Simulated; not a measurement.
**Quasiparticle gap of HfSiO4 (Hafnon)**

Aim: the quasiparticle gap of HfSiO4 (Hafnon), starting from PBE.

Main program and level: unnamed code; PBE, then G0W0 on it, plane waves, PAW.

Report form: the programs' logs are mostly left out.

In doubt: masses and optical values from hybrid runs of this build are listed as unsure (in some of the runs), which bears on the screening that GW takes from such a start.

## 1. The starting structure

It takes space group I4_1/amd (No. 141, tetragonal). Conventional cell: a = 6.572 Å, b = 6.572 Å, c = 5.963 Å, α = 90.00°, β = 90.00°, γ = 90.00°. Nearest to Hf lie 8 O at 2.11 to 2.26 Å. Nearest to Si lie 4 O at 1.62 Å. Nearest to O lie 1 Si at 1.62 Å and 2 Hf at 2.11 to 2.26 Å. Farther neighbours and most contacts between anions are not listed.

The cell and positions come from the Crystallography Open Database and are kept as given unless a step says otherwise. Spin-orbit coupling is left out unless a step names it.

## 2. The PBE band structure

Levels along a band path and on the mesh show where this functional puts the band edges.

This step: DFT, PBE, plane waves, PAW; PAW set soft_1.

input.yaml

```yaml
crystal:
  lattice:
    - [-3.28625, 3.28625, 2.9816]
    - [3.28625, -3.28625, 2.9816]
    - [3.28625, 3.28625, -2.9816]
  atoms:
    - { symbol: Hf, position: [0.75, 0.25, 0.5] }
    - { symbol: Hf, position: [0.0, 0.0, 0.0] }
    - { symbol: Si, position: [0.25, 0.75, 0.5] }
    - { symbol: Si, position: [0.5, 0.5, 0.0] }
    - { symbol: O, position: [0.1353, 0.3198, 0.8155] }
    - { symbol: O, position: [0.0698, 0.7543, 0.6845] }
    - { symbol: O, position: [0.5043, 0.3198, 0.1845] }
    - { symbol: O, position: [0.0698, 0.3853, 0.3155] }
    - { symbol: O, position: [0.6147, 0.9302, 0.6845] }
    - { symbol: O, position: [0.6802, 0.8647, 0.1845] }
    - { symbol: O, position: [0.2457, 0.9302, 0.3155] }
    - { symbol: O, position: [0.6802, 0.4957, 0.8155] }
kpoints:
  mp_grid: { grid: [6, 6, 6] }
  band_path:
    path:
      - [[0.0, 0.0, 0.0], [0.0, 0.0, 0.5], [-0.5, 0.5, 0.5], [0.0, 0.0, 0.0], [0.4557963, 0.4557963, -0.4557963]]
      - [[-0.4557963, 0.5442037, 0.4557963], [-0.5, 0.5, 0.5]]
      - [[0.0, 0.0, 0.5], [0.25, 0.25, 0.25], [0.0, 0.5, 0.0], [0.0, 0.0, 0.0]]
    npoints: 10
hamiltonian:
  xc: pbe
  pseudopotentials: { kind: paw, paw: { folder: soft_1 } }
scf:
  occupations: { method: fermi_dirac, width: 0.02 }
  n_extra_bands: 8
output:
  eigenvalues: true
  forces: true
  stress: true
  write_density: true
  write_potential: true
  elf: true
  volumetric_format: npy
```

Command:

```sh
> dft run input.yaml --threads 4 --pin off --max-ram 138240MiB --backend cuda --events-out ev --progress --plain --runs-dir out --devices 1 --max-vram 26GiB
```

Wall time 8.8 s (1 × NVIDIA H100 80GB HBM3 (shared by 3 runs) with 4 threads of AMD EPYC 7R13 (Zen 3), shared host); peak memory 1 GiB; 7.6 s of CPU time.

This step gave:

- pressure: 7.608 GPa
- filled bands: 54
- gap: 5.453 eV
- valence top at: k = (0.046, 0.046, -0.046)
- conduction bottom at: k = (0.200, 0.300, 0.200)
- least direct gap: 5.818 eV

Over mesh and path the gap is 5.453 eV, from k = (0.046, 0.046, -0.046) to k = (0.200, 0.300, 0.200). The least direct gap found is 5.818 eV, at k = (0.167, 0.167, 0.167). On the 6×6×6 mesh alone the same run gives 5.467 eV, so that mesh misses an edge of PBE: 5.467 − 5.453 = +0.014 eV. The pressure in this cell is 8 GPa; the cell is kept.

Electronic bands along the path, in eV, zero at the top of the highest nominally filled band:

```csv
point,band 51,band 52,band 53,band 54,band 55,band 56,band 57,band 58
Γ,-0.56,-0.56,-0.55,0.00,5.85,6.12,6.26,6.30
halfway,-0.83,-0.71,-0.56,-0.24,5.66,5.71,6.22,6.29
X,-0.91,-0.91,-0.58,-0.58,5.47,5.47,6.59,6.59
halfway,-1.07,-1.07,-0.74,-0.74,5.87,5.87,6.69,6.69
M,-1.08,-1.08,-0.86,-0.86,6.31,6.31,6.70,6.70
halfway,-0.87,-0.74,-0.58,-0.55,5.77,5.81,6.22,6.60
Γ,-0.56,-0.56,-0.55,0.00,5.85,6.12,6.26,6.30
halfway,-0.92,-0.28,-0.28,-0.18,5.91,6.42,6.50,6.50
Z,-1.02,-1.02,-0.81,-0.81,6.22,6.39,6.59,6.80
jump to Z0,-1.02,-1.02,-0.81,-0.81,6.22,6.39,6.59,6.80
halfway,-1.06,-1.06,-0.85,-0.85,6.26,6.35,6.64,6.76
M,-1.08,-1.08,-0.86,-0.86,6.31,6.31,6.70,6.70
jump to X,-0.91,-0.91,-0.58,-0.58,5.47,5.47,6.59,6.59
halfway,-0.96,-0.96,-0.53,-0.53,5.46,5.46,6.70,6.70
P,-1.12,-1.12,-0.50,-0.50,5.47,5.47,6.81,6.81
halfway,-1.00,-0.76,-0.48,-0.31,5.54,5.71,6.70,6.78
N,-0.93,-0.82,-0.26,-0.19,5.73,5.88,6.64,6.81
halfway,-0.69,-0.58,-0.35,-0.11,5.75,5.99,6.29,6.56
Γ,-0.56,-0.56,-0.55,0.00,5.85,6.12,6.26,6.30
```

Valence density in the ac plane of the conventional cell at fractional y = 0.000, with atoms of Hf and Si and O within 0.2 Å of it. It is the smooth field of the valence electrons, not physical close to the nuclei.

Values in e/Å³, 9 rows by 16 columns, each cell a mean:
```
20  5  1  0  1  1  1  1  1  1  1  1  0  0  2 14
 1  1  1  1  0  0  2 14 20  5  1  0  1  1  1  1
 0  1  5  6  2  1  3 21 31  8  1  1  5  6  2  1
 0  1  3  3  1  0  0  1  1  1  0  1  2  3  2  1
 0  0  0  0  0  0  0  0  0  0  0  0  0  0  0  0
 0  0  0  0  0  0  0  0  0  0  0  0  0  0  0  0
 0  0  0  0  0  0  0  0  0  0  0  0  0  0  0  0
 1  1  0  1  2  3  2  1  0  1  3  3  1  0  0  1
31  8  1  1  5  6  2  1  0  1  5  6  2  1  3 22
```
Columns run along a (6.6 Å), rows up along c (6.0 Å), edges of the conventional cell, whose origin can differ from the input's. Atoms in or near the plane, at fractional coordinates: Hf at (0.50, 0.75), Hf at (0.00, 0.00), Si at (0.50, 0.25), Si at (0.00, 0.50), O at (0.68, 0.07), O at (0.32, 0.07), O at (0.18, 0.68), O at (0.82, 0.68).

ELF in the ac plane of the conventional cell at fractional y = 0.000, with atoms of Hf and Si and O within 0.2 Å of it. It is the smooth field of the valence electrons, not physical close to the nuclei.

Values, 9 rows by 16 columns, each cell a mean:
```
0.80 0.65 0.21 0.21 0.49 0.58 0.43 0.26 0.22 0.33 0.55 0.55 0.34 0.14 0.48 0.77
0.23 0.34 0.55 0.55 0.33 0.13 0.49 0.76 0.80 0.65 0.20 0.23 0.49 0.58 0.42 0.24
0.26 0.69 0.64 0.60 0.77 0.34 0.55 0.82 0.84 0.72 0.31 0.64 0.70 0.56 0.75 0.44
0.28 0.71 0.77 0.71 0.71 0.31 0.14 0.32 0.36 0.22 0.16 0.59 0.75 0.72 0.78 0.46
0.24 0.24 0.42 0.38 0.19 0.07 0.09 0.12 0.13 0.10 0.06 0.11 0.31 0.43 0.33 0.20
0.19 0.18 0.12 0.05 0.03 0.09 0.16 0.19 0.19 0.18 0.12 0.05 0.03 0.08 0.16 0.19
0.13 0.10 0.06 0.12 0.31 0.43 0.33 0.20 0.24 0.25 0.43 0.37 0.19 0.06 0.09 0.12
0.36 0.21 0.16 0.59 0.74 0.72 0.79 0.45 0.28 0.71 0.76 0.72 0.71 0.30 0.15 0.32
0.84 0.72 0.30 0.64 0.70 0.56 0.74 0.44 0.26 0.69 0.65 0.59 0.76 0.35 0.55 0.82
```
Columns run along a (6.6 Å), rows up along c (6.0 Å), edges of the conventional cell, whose origin can differ from the input's. Atoms in or near the plane, at fractional coordinates: Hf at (0.50, 0.75), Hf at (0.00, 0.00), Si at (0.50, 0.25), Si at (0.00, 0.50), O at (0.68, 0.07), O at (0.32, 0.07), O at (0.18, 0.68), O at (0.82, 0.68).

## 3. G0W0 on the 4×4×4 mesh

G0W0 replaces the xc potential by a self-energy built once from the orbitals of the start. Levels are corrected in the window of bands that the input names, at points of the mesh.

This step: G0W0 on PBE, plane waves, PAW; PAW set soft_1.

input.yaml, the sections that differ from step 2:

```yaml
kpoints:
  mp_grid: { grid: [4, 4, 4] }
scf:
  occupations: { method: fixed }
gw:
  n_empty_bands: 706
  ecut_chi: 180.0
  qp_bands: [v4, c4]
  qp_kpoints: band_edges
  screening: { model: contour_deformation }
# crystal, hamiltonian: as in step 2
# output: removed
```

Run time: 50 s. Hardware: 1 × NVIDIA H100 80GB HBM3 (shared by 3 runs) with 4 threads; peak memory 2.7 GiB.

Numbers from this step:

- bands summed: 760
- RPA ε∞ on this mesh (eigenvalues): 3.681, 3.681, 3.883
- plane waves in the screening matrix: 679
- q-points in the mesh: 64
- G0W0 gap over the corrected points: 7.555 eV
- k of the valence top: 0, 0, 0
- k of the conduction bottom: 0, 0, -0.5
- starting gap on the mesh: 5.472 eV
- Z at the valence top: 0.7746
- Z at the conduction bottom: 0.8224
- least direct G0W0 gap over the corrected points: 8.033 eV

Over 12 of 13 irreducible mesh points the G0W0 gap is 7.555 eV, from k = Γ to k = (0.000, 0.000, -0.500). The PBE gap of this run on the mesh is 5.472 eV. The two states that bound the G0W0 gap lie that far apart at the start, so the correction of the gap is 7.555 − 5.472 = +2.083 eV. The start of this run differs from the step before in mesh (6×6×6 and 4×4×4).

Labels follow the order of the start: v1 is the top filled band, c1 the lowest empty one; levels that stay degenerate share a row, the window can cut a multiplet, doubted levels are not marked in this list, bands outside the window were not corrected, and the list may be a part of the corrected levels. Levels before and after the correction, in eV, zero at the valence-band top of each column:

```csv
,conduction bottom,valence top
Kohn-Sham,5.47,0.00
G0W0,7.56,0.00
```

```csv
,level,occupation,energy (eV)
Kohn-Sham,Γ v3,2,-0.561
Kohn-Sham,Γ v2,2,-0.546
Kohn-Sham,Γ v1,2,0.000
Kohn-Sham,Γ c1,0,5.846
Kohn-Sham,Γ c2,0,6.117
Kohn-Sham,Γ c3,0,6.258
Kohn-Sham,(0 0 -0.5) v3,2,-0.908
Kohn-Sham,(0 0 -0.5) v2-v1,2,-0.585
Kohn-Sham,(0 0 -0.5) c1-c2,0,5.472
Kohn-Sham,(0 0 -0.5) c3,0,6.586
G0W0,Γ v3,2,-0.574
G0W0,Γ v2,2,-0.616
G0W0,Γ v1,2,0.000
G0W0,Γ c1,0,8.034
G0W0,Γ c2,0,8.312
G0W0,Γ c3,0,8.207
G0W0,(0 0 -0.5) v3,2,-1.002
G0W0,(0 0 -0.5) v2-v1,2,-0.660
G0W0,(0 0 -0.5) c1-c2,0,7.555
G0W0,(0 0 -0.5) c3,0,8.757
```

The parts of the quasiparticle energy for the two states that bound the G0W0 gap, in eV on the run's own scale (QP = start + Σx + Σc − Vxc, with Σc at the quasiparticle energy):

```csv
edge,k,band,start,Σx,Σc,Vxc,Z,QP
valence top,Γ,54,9.442,−26.616,4.537,−20.948,0.775,8.312
conduction bottom,"(0.000, 0.000, -0.500)",55,14.915,−10.985,−4.813,−16.750,0.822,15.867
```

## 4. Spin-orbit coupling

This run has two-component orbitals with spin-orbit coupling.

This step: DFT, PBE with spin-orbit coupling, plane waves, PAW; PAW set soft_1.

Changes to input.yaml since step 3:

```diff
@@ -19,13 +19,32 @@
 kpoints:
-  mp_grid: { grid: [4, 4, 4] }
+  mp_grid: { grid: [6, 6, 6] }
+  band_path:
+    path:
+      - [0.0, 0.0, 0.0]
+      - [0.0, 0.0, 0.5]
+      - [-0.5, 0.5, 0.5]
+      - [0.4557963, 0.4557963, -0.4557963]
+      - [-0.4557963, 0.5442037, 0.4557963]
+      - [0.25, 0.25, 0.25]
+      - [0.0, 0.5, 0.0]
+      - [0.04557963, 0.04557963, -0.04557963]
+      - [0.2, 0.3, 0.2]
+      - [0.1666666667, 0.1666666667, 0.1666666667]
+    npoints: 1
 hamiltonian:
   xc: pbe
-  pseudopotentials: { kind: paw, paw: { folder: soft_1 } }
+  pseudopotentials: { kind: paw_fr, paw: { folder: soft_1 } }
 scf:
   occupations: { method: fixed }
-gw:
-  n_empty_bands: 706
-  ecut_chi: 180.0
-  qp_bands: [v4, c4]
-  qp_kpoints: band_edges
-  screening: { model: contour_deformation }
+  n_extra_bands: 16
+magnetization:
+  noncollinear: true
+  spin_orbit: true
+output:
+  eigenvalues: true
+  forces: true
+  stress: true
+  write_density: true
+  write_potential: true
+  elf: true
+  volumetric_format: npy
```

It took 16 s on 1 × NVIDIA H100 80GB HBM3 (shared by 3 runs) with 4 threads; peak memory 1.4 GiB.

This step gave:

```yaml
pressure: 7.481 GPa
gap: 5.447 eV
valence_top_at: k = (0.046, 0.046, -0.046)
conduction_bottom_at: k = (0.200, 0.300, 0.200)
least_direct_gap: 5.811 eV
```

Over mesh and listed points the gap is 5.447 eV, from k = (0.046, 0.046, -0.046) to k = (0.200, 0.300, 0.200). The least direct gap found is 5.811 eV, at k = (0.167, 0.167, 0.167). On the 6×6×6 mesh alone the same run gives 5.451 eV, so that mesh misses an edge of PBE+SOC: 5.451 − 5.447 = +0.004 eV. The pressure in this cell is 7 GPa; the cell is kept. PBE+SOC against PBE: 5.447 − 5.453 = −0.006 eV, with the same mesh, set of files (read in its fully relativistic form for the spin-orbit run) and cutoff, and both edges at the same k points. The spin-orbit run sees mesh and listed points alone, so its gap is an upper bound: the coupling can move an edge off these points, and the change over the zone, its sign included where it is small, is not known.

## 5. Side by side

Each gap is the least one over the points named; times are wall times on shared hosts, not benchmarks. A G0W0 time includes the run's own self-consistent start. Runs with listed points see these and the mesh alone, so an edge that moves elsewhere is missed. Rows marked * are further runs, not shown as steps, whose inputs differ from the G0W0 step on the same start in the columns given; solver thresholds can differ too.

```csv
level,mesh,"files, cutoff","bands summed, screening",points,gap (eV),valence top,conduction bottom,least direct gap (eV),time
PBE,6×6×6,"soft_1 PAW, 420 eV",-,mesh and path,5.453,"(0.046, 0.046, -0.046)","(0.200, 0.300, 0.200)",5.818,8.8 s
PBE+SOC,6×6×6,"soft_1 PAW, 420 eV",-,mesh and listed points,5.447,"(0.046, 0.046, -0.046)","(0.200, 0.300, 0.200)",5.811,16 s
G0W0@PBE*,4×4×4,"soft_1 PAW, 420 eV","170, 54 eV",12 of 13 irreducible mesh points,7.614,Γ,"(0.000, 0.000, -0.500)",7.980,14 s
G0W0@PBE*,4×4×4,"soft_1 PAW, 420 eV","382, 108 eV",12 of 13 irreducible mesh points,7.472,Γ,"(0.000, 0.000, -0.500)",7.966,27 s
G0W0@PBE,4×4×4,"soft_1 PAW, 420 eV","760, 180 eV",12 of 13 irreducible mesh points,7.555,Γ,"(0.000, 0.000, -0.500)",8.033,50 s
G0W0@PBE*,2×2×2,"soft_1 PAW, 420 eV","382, 108 eV",all 4 irreducible mesh points,7.467,Γ,"(0.000, 0.000, -0.500)",7.961,10 s
G0W0@PBE*,4×4×4,"soft_1 PAW, 420 eV","382, 108 eV, plasmon pole",12 of 13 irreducible mesh points,7.498,Γ,"(0.000, 0.000, -0.500)",8.004,33 s
```

## 6. Outcome

* PBE gap over mesh and path: 5.453 eV, from k = (0.046, 0.046, -0.046) to k = (0.200, 0.300, 0.200)
* G0W0@PBE gap over 12 of 13 irreducible mesh points: 7.555 eV, from k = Γ to k = (0.000, 0.000, -0.500)
* PBE+SOC gap over mesh and listed points: 5.447 eV
* GW settings: 4×4×4 mesh, 706 empty bands, screening to 180 eV, PAW set soft_1 files
* known limits: finite bands, screening cutoff and k mesh; no spin-orbit coupling in G0W0

What this shows: Over 12 of 13 irreducible mesh points the G0W0 gap is 7.555 eV, from k = Γ to k = (0.000, 0.000, -0.500). The PBE gap of this run on the mesh is 5.472 eV. The two states that bound the G0W0 gap lie that far apart at the start, so the correction of the gap is 7.555 − 5.472 = +2.083 eV. The valence state moves by 8.312 − 9.442 = −1.130 eV and the conduction state by 15.867 − 14.915 = +0.952 eV, on the run's own scale; with 170 bands the edge states move by −0.648 and +1.494 eV, so the split between the edges depends on the bands and cutoff. Over mesh and path, PBE puts the valence top at k = (0.046, 0.046, -0.046) and conduction bottom at k = (0.200, 0.300, 0.200), where no G0W0 correction was computed. The G0W0 gap over the whole zone is therefore not known from this run; at its settings it can only be equal to or under the 7.555 eV found, and no correction is carried over from another point. For the start itself the gap is 5.453 eV over mesh and path and 5.472 eV on the mesh of the G0W0 run, in runs that differ in mesh (6×6×6 and 4×4×4). From 170 bands and 54 eV to 760 bands and 180 eV the gap moves by 7.555 − 7.614 = −0.059 eV (rung by rung 7.614, 7.472, 7.555 eV); bands and screening cutoff rise together, so their parts are not told apart. The gap turns back along the series (7.614, 7.472, 7.555 eV), so no line is drawn and the limit is not known. With the 2×2×2 mesh in place of the 4×4×4 mesh and all else as in the G0W0@PBE row with 382 bands, the gap differs by 7.467 − 7.472 = −0.005 eV, and that of the start by 5.466 − 5.472 = −0.006 eV. With the plasmon pole model in place of the contour deformation model and all else as in the G0W0@PBE row with 382 bands, the gap differs by 7.498 − 7.472 = +0.026 eV. G0W0 on other starts in this series, not shown as steps and not all at these settings: 8.250 eV on HSE06 (4×4×4, soft_1 PAW, 382 bands, 108 eV) and 8.472 eV on PBE0 (4×4×4, soft_1 PAW, 382 bands, 108 eV). PBE+SOC against PBE: 5.447 − 5.453 = −0.006 eV, with the same mesh, set of files (read in its fully relativistic form for the spin-orbit run) and cutoff, and both edges at the same k points. The spin-orbit run sees mesh and listed points alone, so its gap is an upper bound: the coupling can move an edge off these points, and the change over the zone, its sign included where it is small, is not known. What spin-orbit coupling does to the G0W0 levels was not computed, so no sum with the G0W0 gap is formed. The G0W0 runs are scalar-relativistic. G0W0@PBE runs of this series with other atomic data on the same mesh, not shown as steps, give 7.468 eV (hard PAW, 930 eV, 382 bands, screening to 108 eV; the table's row with the same empty bands and screening cutoff has 7.472 eV); where bands and cutoffs differ too, the part of the files is not isolated.

[Paths, hosts, dates, memory and timing lines, banners, echoed tables and standing remarks are left out of the program output.]

[Logs are printed without paths, hosts, clocks, repeated set-up lines and the standing remarks that a program may print on its own settings, such as how far it seeks lower states.]

[Runs of the session that timed out or met a known fault of the program may be left out.]

[Cells called generated may have been cut or substituted from an entry of the Crystallography Open Database or the Materials Project.]

[Hosts, paths, dates, database ids (printed as entryN), source tags and the programs' standing remarks are cut or masked in the printed files.]

[Where an RPA ε∞ is given, it is that of the G0W0 mesh and is not shown converged in it. Names of k-points follow the symmetry that the program found, which can be lower than the space group named. Band edges on a path are those of the sampled points; other points can move an edge, and change direct to indirect where valleys lie close.]

[Hybrid gaps are those of their k-mesh and are not shown converged in it.]
